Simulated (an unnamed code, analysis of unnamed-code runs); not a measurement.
Records of electronic-structure calculations.

## A hop of F in VInO4 (Cmcm), charge −1

The cell holds 49 atoms: 8 V, 8 In, 32 O and 1 F. Cell: a = 10.825 Å, b = 8.776 Å, c = 10.294 Å, α = 68.6°, β = 49.0°, γ = 62.3°. It derives from VInO4 (space group Cmcm). Nearest the centre at fractional (0.018, 0.742, 0.758): F49 at 0.97 Å, O22 at 2.17 Å, O28 at 2.32 Å, O34 at 2.53 Å, O46 at 2.61 Å, O33 at 2.70 Å, In14 at 2.81 Å, In12 at 2.90 Å. The cell carries charge −1.

- method: plane-wave PAW DFT, PBEsol; relaxation of all atoms of a defect supercell at fixed charge in a uniform background (and 1 further level or step)
- program: unnamed code
- settings of one run: cutoff 420 eV, 1×1×1 k-mesh, hop length ideal 2.0798 Å
- cost: 3 runs, 15 min in all on 4 threads of Arm Neoverse V2, shared host (the runs of this entry)
- notes: The cell carries charge −1 in a uniform background. One k-point samples the zone, so gaps and level spacings can miss the band edges. Keep in mind: sampling at the zone centre alone can move energies of charged and open-shell states by tenths of an eV or more in cells of this size; periodic copies of the defect are only 8.8 Å apart; spin–orbit coupling, which can matter with heavy atoms, is left out.
- barrier forward: 0.14 eV
- barrier backward: 0.14 eV
- end less start: 0.01 eV
- hop length: 1.80 Å
- band iterations, as the log counts them: 36

The top of the band lies 0.14 eV above the start and 0.14 eV above the end. With an assumed prefactor of 1e13 per second it gives one hop a second along this one path at about 60 K; whether such hops link up through the crystal wasn't checked.

[Hosts, paths, dates, database ids (printed as entryN), source tags and the programs' standing remarks are cut or masked in the printed files.]
